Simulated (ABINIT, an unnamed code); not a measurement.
Two runs on AlAs (F-43m).

```xyz
2
Lattice="0.0000 2.8304 2.8304 2.8304 0.0000 2.8304 2.8304 2.8304 0.0000" Properties=species:S:1:pos:R:3 pbc="T T T"
Al    0.0000    0.0000    0.0000
As    1.4152    1.4152    1.4152
```

The cell and positions come from the Crystallography Open Database and are kept as given unless a step says otherwise.

The first (ABINIT, G0W0 on LDA, norm-conserving files, 4×4×4 mesh, 39 bands, screening to 114.3 eV, Godby-Needs plasmon pole) moved the gap on the mesh from 1.35 eV to 2.20 eV.

Q: What gap does the second give (unnamed code, G0W0 on LDA, PAW, 4×4×4 mesh, 39 bands, screening to 114.29 eV, contour deformation)?

1.73 eV, that is −0.47 eV from the first. The starting gaps already differ by −0.04 eV, and the corrections by −0.44 eV.

In the G0W0 run levels were corrected at 2 k points alone, so a gap called «on the mesh» is the least over those, and an edge elsewhere would be missed.

The 4×4×4 mesh is coarse for this cell (its supercell is 16 Å along the shortest edge). The RPA ε∞ on it, from the LDA start, is 15.96; such meshes misread the long-range screening, most where the gap is narrow.

Wall times in the study that this comes from, which may hold more runs than are used here (LDA, AlAs, 2 atoms), all on 1 thread of Arm Neoverse V2, shared host:

| program | run | k-mesh | cutoff | bands | empty bands | screening cutoff | frequencies | wall time |
| --- | --- | --- | --- | --- | --- | --- | --- | --- |
| unnamed code | G0W0 | 4×4×4 | 420 eV | – | 30 | 114.3 eV | contour deformation | 3.2 s |

Each time is that of one step. Some steps read the files of earlier runs, which need not all be listed here.

[Paths, hosts, dates, memory and timing lines, banners, echoed tables and standing remarks are left out of the program output.]

[Logs are printed without paths, hosts, clocks, repeated set-up lines and the standing remarks that a program may print on its own settings, such as how far it seeks lower states.]

[Runs of the session that timed out or met a known fault of the program may be left out.]

[Hosts, paths, dates, database ids (printed as entryN), source tags and the programs' standing remarks are cut or masked in the printed files.]

[G0W0 gaps are taken among the corrected bands and points alone; a level outside them can change the order at an edge.]

[Where the unnamed code stands beside ABINIT at settings called matched, ABINIT's density can come from a denser mesh and the files from another edition; pairs whose starting gaps differed by over 0.03 eV were left out, so agreement reads better than it is.]
